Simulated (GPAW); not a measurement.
# How little is enough? Convergence of the optics of BaTe

Aim: the cheapest settings that give the static response of BaTe within 1 % of the best run.

Method: DFT, PBE, plane-wave PAW (GPAW data sets), scalar-relativistic, RPA, optical limit, in GPAW 26.7.0.

Most raw output is cut from this account.

The database entry behind the starting cell differs from later determinations by our own check (about 2.5 % short), so it need not match the best structure at ambient conditions.

**1. The starting structure**

Symmetry: Fm-3m, No. 225, cubic system. The conventional cell has a = 6.820 Å, b = 6.820 Å, c = 6.820 Å, α = 90.00°, β = 90.00°, γ = 90.00°. Ba has 6 Te at 3.41 Å nearest. Nearest to Te lie 6 Ba at 3.41 Å. Farther neighbours and most contacts between anions are not listed.

**2. Ground state**

The self-consistent density comes first; it also tells whether there is a gap, which decides the occupations and the need for a Drude term.

Contents of gs.py:

```python
from ase import Atoms
from ase.dft.bandgap import bandgap
from gpaw import GPAW, PW, FermiDirac

atoms = Atoms(['Ba', 'Te'],
              cell=[[0.000000000000, 3.410000000000, 3.410000000000],
                    [3.410000000000, 0.000000000000, 3.410000000000],
                    [3.410000000000, 3.410000000000, 0.000000000000]],
              scaled_positions=[[0.000000000000, 0.000000000000, 0.000000000000],
                                [0.500000000000, 0.500000000000, 0.500000000000]],
              pbc=[True, True, True])
atoms.calc = GPAW(mode=PW(500), xc='PBE', kpts={'size': (6, 6, 6), 'gamma': True},
                  occupations=FermiDirac(0.05), maxiter=150, txt='gs.txt')
print('energy (eV)', atoms.get_potential_energy())
print('Fermi level (eV)', atoms.calc.get_fermi_level())
print('valence electrons', atoms.calc.get_number_of_electrons())
print('gap (eV)', bandgap(atoms.calc, output=None)[0])
print('direct gap (eV)', bandgap(atoms.calc, direct=True, output=None)[0])
atoms.calc.write('gs.gpw')
```

Started as:

```bash
$ OMP_NUM_THREADS=1 python gs.py
```

Run time: 4.6 s. Hardware: 1 thread of Arm Neoverse V2, shared host; peak memory 0.17 GiB.

There is a gap, 2.01 eV on this mesh (points off the mesh can give less), so no carriers' term is needed.

**3. Bands for the response**

The response needs many more empty bands than the density does.

Contents of nscf.py:

```python
from ase.dft.bandgap import bandgap
from gpaw import GPAW, FermiDirac

calc = GPAW('gs.gpw').fixed_density(kpts={'size': (9, 9, 9), 'gamma': True}, nbands=75, convergence={'bands': 69},
                                    occupations=FermiDirac(0.001), txt='nscf.txt')
print('gap (eV)', bandgap(calc, output=None)[0])
print('direct gap (eV)', bandgap(calc, direct=True, output=None)[0])
print('top band over the Fermi level (eV)', min(calc.get_eigenvalues(kpt=k)[68] for k in range(len(calc.get_ibz_k_points()))) - calc.get_fermi_level())
calc.write('full.gpw', mode='all')
```

Started as:

```bash
$ OMP_NUM_THREADS=1 python nscf.py
```

Wall time 2.4 min (1 thread); peak memory 0.27 GiB.

**4. Dielectric function, RPA**

Transitions between filled and empty bands, summed over the zone, give the optical response, so mesh, band count and broadening shape it.

The induced potential is part of this response.

Contents of df.py:

```python
from gpaw.response.df import DielectricFunction

df = DielectricFunction('full.gpw', frequencies={'type': 'nonlinear', 'domega0': 0.03, 'omega2': 8},
                        ecut=60,
                        eta=0.15,
                        nbands=69,
                        txt='df.txt')
for direction in ['x']:
    df.get_dielectric_function(xc='RPA', direction=direction, filename=f'df_{direction}.csv')
```

Started as:

```bash
$ OMP_NUM_THREADS=1 python df.py
```

Wall time 11 s (1 thread); peak memory 0.36 GiB.

The Im ε, E ∥ x has structure finer than the step of the table below, so its rows give means over 0.5 eV, whole bins alone (the curve runs from 0 to 15.0 eV). Peaks (eV: height): 4.56: 6.78, 5.03: 7.26, 6.07: 7.25.

Values under the direct gap are tails of Lorentzian lines. Table of Im ε, E ∥ x by photon energy; means over each step:

```tsv
photon energy (eV)	Im ε, E ∥ x
0.5	0.0533
1.0	0.141
1.5	0.549
2.0	1.75
2.5	2.62
3.0	3.25
3.5	4.19
4.0	4.85
4.5	6.03
5.0	6.63
5.5	6.46
6.0	6.81
6.5	6.13
7.0	5.12
7.5	3.24
8.0	2.18
8.5	1.62
9.0	1.18
9.5	1.54
10.0	1.27
10.5	1.04
11.0	0.782
11.5	0.615
12.0	0.643
12.5	0.756
13.0	0.815
13.5	1.01
14.0	0.793
14.5	0.809
```

**5. K-mesh of the sum at mesh points**

A plain sum over mesh points converges slowly, because sharp features of the joint density of states are sampled at few places.

Changes to df.py since step 4:

```diff
@@ -5,3 +5,3 @@
                         eta=0.15,
-                        nbands=69,
+                        nbands=47,
                         txt='df.txt')
```

Each run of this series follows a band step on its own mesh, and only the first axis is run.

```tsv
k-mesh of the sum at mesh points	electronic dielectric constant ε∞, mean over x, y and z (by symmetry where fewer were run)	against the last (%)	curve against the last (%)	time	memory (GiB)
4×4×4	6.811	+14.35	28.0	24 s	0.33
5×5×5	6.312	+5.98	22.6	23 s	0.33
6×6×6	6.104	+2.48	13.8	43 s	0.34
9×9×9	5.956	+0.00	0.0	2.6 min	0.36
```

The curve's departure is the area between Im ε of a run and of the last, over the area under the last, as far as both reach. Times are for 1 thread of Arm Neoverse V2, shared host, the bands' step included.

The Im ε has structure finer than the step of the table below, so its rows give means over 0.5 eV, whole bins alone (the curve runs from 0 to 15.0 eV). Peaks (eV: height): 4×4×4 1.73: 4.63, 2.28: 5.48, 3.55: 8.98, 4.42: 10.8, 5.37: 7.91, 6.82: 7.53, 8.52: 3.12; 6×6×6 1.99: 2.51, 2.66: 4.48, 3.89: 5.05, 5.32: 8.15, 6.28: 6.94, 6.76: 7.20; 9×9×9 4.56: 6.78, 5.03: 7.26, 6.07: 7.25.

The runs together. Table of Im ε by photon energy; means over each step:

```tsv
photon energy (eV)	4×4×4	6×6×6	9×9×9
0.5	0.0959	0.0625	0.0533
1.0	0.302	0.177	0.141
1.5	2.03	0.881	0.549
2.0	3.26	2.02	1.75
2.5	3.05	2.94	2.62
3.0	2.72	3.56	3.25
3.5	6.80	3.66	4.19
4.0	5.09	4.44	4.85
4.5	7.44	6.21	6.03
5.0	4.50	7.01	6.63
5.5	6.04	6.70	6.46
6.0	5.51	5.90	6.81
6.5	7.33	6.36	6.13
7.0	5.96	5.58	5.12
7.5	3.15	3.34	3.24
8.0	2.04	1.82	2.18
8.5	2.18	1.69	1.62
9.0	0.693	1.09	1.18
9.5	1.16	1.53	1.54
10.0	1.26	1.52	1.27
10.5	1.00	0.976	1.04
11.0	1.05	0.682	0.782
11.5	0.698	0.539	0.615
12.0	0.734	0.664	0.643
12.5	0.669	0.878	0.756
13.0	0.780	0.901	0.815
13.5	0.996	0.769	1.01
14.0	0.812	0.828	0.793
14.5	0.868	0.867	0.809
```

The last two runs still differ by 2.5 %, so the k-mesh of the sum at mesh points isn't converged to 1 % within this series. The curve still moves by 14 % between the last two runs.

**6. Number of bands**

Each empty band adds transitions at higher energy and a little to the static response.

Changes to df.py since step 5:

```diff
@@ -5,3 +5,3 @@
                         eta=0.15,
-                        nbands=47,
+                        nbands=13,
                         txt='df.txt')
```

The other runs of the series differ from it in this setting alone.

```tsv
number of bands	electronic dielectric constant ε∞, mean over x, y and z (by symmetry where fewer were run)	against the last (%)	time	memory (GiB)
13 bands	5.637	-5.35	2.5 min	0.31
17 bands	5.887	-1.16	2.5 min	0.33
26 bands	5.925	-0.52	2.5 min	0.33
45 bands	5.948	-0.14	2.6 min	0.34
69 bands	5.956	+0.00	2.6 min	0.36
```

Times are for 1 thread of Arm Neoverse V2, shared host, the bands' step included.

The runs together. Im ε against photon energy; read off at these points:

```tsv
photon energy (eV)	13 bands	26 bands	69 bands
0.0	0	0	0
0.2	0.0193	0.0195	0.0197
0.4	0.0400	0.0403	0.0407
0.6	0.0636	0.0641	0.0647
0.8	0.0929	0.0936	0.0945
1.0	0.133	0.134	0.135
1.2	0.194	0.196	0.198
1.4	0.315	0.318	0.322
1.6	0.654	0.664	0.671
1.8	1.26	1.28	1.29
2.0	1.62	1.65	1.67
2.2	2.34	2.38	2.41
2.4	2.46	2.50	2.53
2.6	2.62	2.65	2.69
2.8	2.81	2.82	2.86
3.0	3.29	3.30	3.33
3.2	3.52	3.51	3.54
3.4	3.93	3.91	3.94
3.6	4.36	4.39	4.42
3.8	4.70	4.67	4.69
4.0	4.62	4.64	4.68
4.2	5.22	5.37	5.42
```

From 26 bands on, the result stays within 1 % of the last run, at 96 % of its time.

**7. Local-field cutoff**

This series holds local fields. The dielectric matrix grows with this cutoff, and its cost grows faster.

Contents of df.py:

```python
from gpaw.response.df import DielectricFunction

df = DielectricFunction('full.gpw', frequencies={'type': 'nonlinear', 'domega0': 0.03, 'omega2': 8},
                        ecut=10,
                        eta=0.15,
                        nbands=69,
                        txt='df.txt')
for direction in ['x']:
    df.get_dielectric_function(xc='RPA', direction=direction, filename=f'df_{direction}.csv')
```

The other runs of the series differ from it in this setting alone.

```tsv
local-field cutoff	electronic dielectric constant ε∞, mean over x, y and z (by symmetry where fewer were run)	against the last (%)	main peak (eV)	curve against the last (%)	time	memory (GiB)
10 eV	6.707	+13.07	5.04	20.9	2.6 min	0.27
20 eV	6.098	+2.79	5.04	5.2	2.6 min	0.28
40 eV	5.963	+0.52	5.05	1.1	2.6 min	0.33
60 eV	5.956	+0.41	5.05	0.7	2.6 min	0.36
100 eV	5.935	+0.05	6.07	0.1	2.7 min	0.92
150 eV	5.932	+0.00	6.07	0.0	3.1 min	2.8
```

Times are for 1 thread of Arm Neoverse V2, shared host, the bands' step included.

The Im ε has structure finer than the step of the table below, so its rows give means over 0.5 eV, whole bins alone (the curve runs from 0 to 15.0 eV). Peaks (eV: height): 10 eV 4.56: 7.77, 5.03: 8.42, 6.02: 8.24, 9.62: 2.77; 60 eV 4.56: 6.78, 5.03: 7.26, 6.07: 7.25; 150 eV 4.56: 6.70, 5.03: 7.17, 6.07: 7.23.

The runs together. Table of Im ε by photon energy; means over each step:

```tsv
photon energy (eV)	10 eV	60 eV	150 eV
0.5	0.0614	0.0533	0.0529
1.0	0.163	0.141	0.140
1.5	0.630	0.549	0.546
2.0	2.03	1.75	1.74
2.5	3.09	2.62	2.61
3.0	3.77	3.25	3.23
3.5	4.75	4.19	4.16
4.0	5.53	4.85	4.80
4.5	6.94	6.03	5.96
5.0	7.70	6.63	6.55
5.5	7.42	6.46	6.41
6.0	7.75	6.81	6.78
6.5	6.72	6.13	6.13
7.0	5.29	5.12	5.16
7.5	3.27	3.24	3.27
8.0	2.28	2.18	2.20
8.5	1.82	1.62	1.64
9.0	1.48	1.18	1.19
9.5	2.40	1.54	1.55
10.0	1.80	1.27	1.27
10.5	1.68	1.04	1.04
11.0	1.18	0.782	0.785
11.5	1.10	0.615	0.616
12.0	1.33	0.643	0.643
12.5	1.52	0.756	0.755
13.0	1.52	0.815	0.814
13.5	1.60	1.01	1.01
14.0	1.33	0.793	0.790
14.5	1.45	0.809	0.803
```

From 40 eV on, the result stays within 1 % of the last run, at 84 % of its time. The whole curve is within 5 % from 40 eV on.

**8. What came out**

| Quantity | Value |
| --- | --- |
| k-mesh of the sum at mesh points | not converged (5.956, 2.6 min) |
| number of bands | 26 bands (5.925, 2.5 min) |
| local-field cutoff | 40 eV (5.963, 2.6 min) |

What this shows: Settings that hold the static response within 1 %: local-field cutoff: 40 eV; number of bands: 26 bands. Not converged here: k-mesh of the sum at mesh points. The static response is most sensitive to the k-mesh of the sum at mesh points, where the cheapest run is off by 14.4 %. For the whole curve within 5 %: local-field cutoff: 40 eV. Converging each setting alone doesn't prove that they hold together. Convergence concerns the numerics only. Excitons and phonon-assisted transitions are missing; PBE gaps are as a rule too small, which pulls the onset down and ε∞ up. Spin-orbit coupling is left out although heavy atoms are present. The sum runs over mesh points, so small or evenly spaced maxima can still be ripples of the mesh.

[Machine, clock and banner lines and Python warnings are left out of the logs.]

[Logs are printed without paths, hosts, clocks, repeated set-up lines and the standing remarks that a program may print on its own settings, such as how far it seeks lower states.]

[Hosts, paths, dates, database ids (printed as entryN), source tags and the programs' standing remarks are cut or masked in the printed files.]
